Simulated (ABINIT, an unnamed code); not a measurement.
An input for ABINIT 10.8.3 (PbI2 (P-3m1)):

```
acell 3*1.0 Angstrom
rprim 
  4.554999999978 0.000000000005 0.000000000000
  -2.277499999993 3.944745714217 0.000000000000
  0.000000000000 0.000000000000 6.977000000000
ntypat 2
znucl 82 53
natom 3
typat 1 2 2
xred 
  0.000000000000 0.000000000000 0.000000000000
  0.333333333333 0.666666666667 0.265000000000
  0.666666666667 0.333333333333 0.735000000000
pp_dirpath "pseudos"
pseudos "Pb.upf, I.upf"
ecut 31
ngkpt 3 3 2
nshiftk 1
shiftk 0 0 0
kptopt 1
chksymbreak 0
istwfk *1
occopt 1
irdwfk 1
optdriver 99
bs_calctype 1
mbpt_sciss 0.508 eV
bs_loband 9
nband 20
bs_exchange_term 1
bs_coulomb_term 21
bs_coupling 0
bs_algorithm 2
bs_freq_mesh 0 9 0.05 eV
zcut 0.15 eV
ecuteps 3.6
ecutwfn 15.5
inclvkb 2
mdf_epsinf 6.02
irdden 1
bs_haydock_niter 300
bs_haydock_tol -0.02 0
indata_prefix "in"
outdata_prefix "out"
tmpdata_prefix "tmp"
```

```sh
OMP_NUM_THREADS=1 mpirun -n 4 abinit run.abi > log
```

**Question.** Estimate wall time and host memory on 4 MPI ranks of Arm Neoverse N1, shared host.

It took 24 s; on shared hardware allow 12 s to 48 s. Peak host memory was 0.37 GiB.

The kernel grows as the square of the matrix size, and full diagonalisation as its cube.

[Paths, hosts, dates, memory and timing lines, banners, echoed tables and standing remarks are left out of the program output.]

[Logs are printed without paths, hosts, clocks, repeated set-up lines and the standing remarks that a program may print on its own settings, such as how far it seeks lower states.]

[Runs of the session that timed out or met a known fault of the program may be left out.]

[Hosts, paths, dates, database ids (printed as entryN), source tags and the programs' standing remarks are cut or masked in the printed files.]

[G0W0 gaps are taken among the corrected bands and points alone; a level outside them can change the order at an edge.]

[Where the unnamed code stands beside ABINIT at settings called matched, ABINIT's density can come from a denser mesh and the files from another edition; pairs whose starting gaps differed by over 0.03 eV were left out, so agreement reads better than it is.]
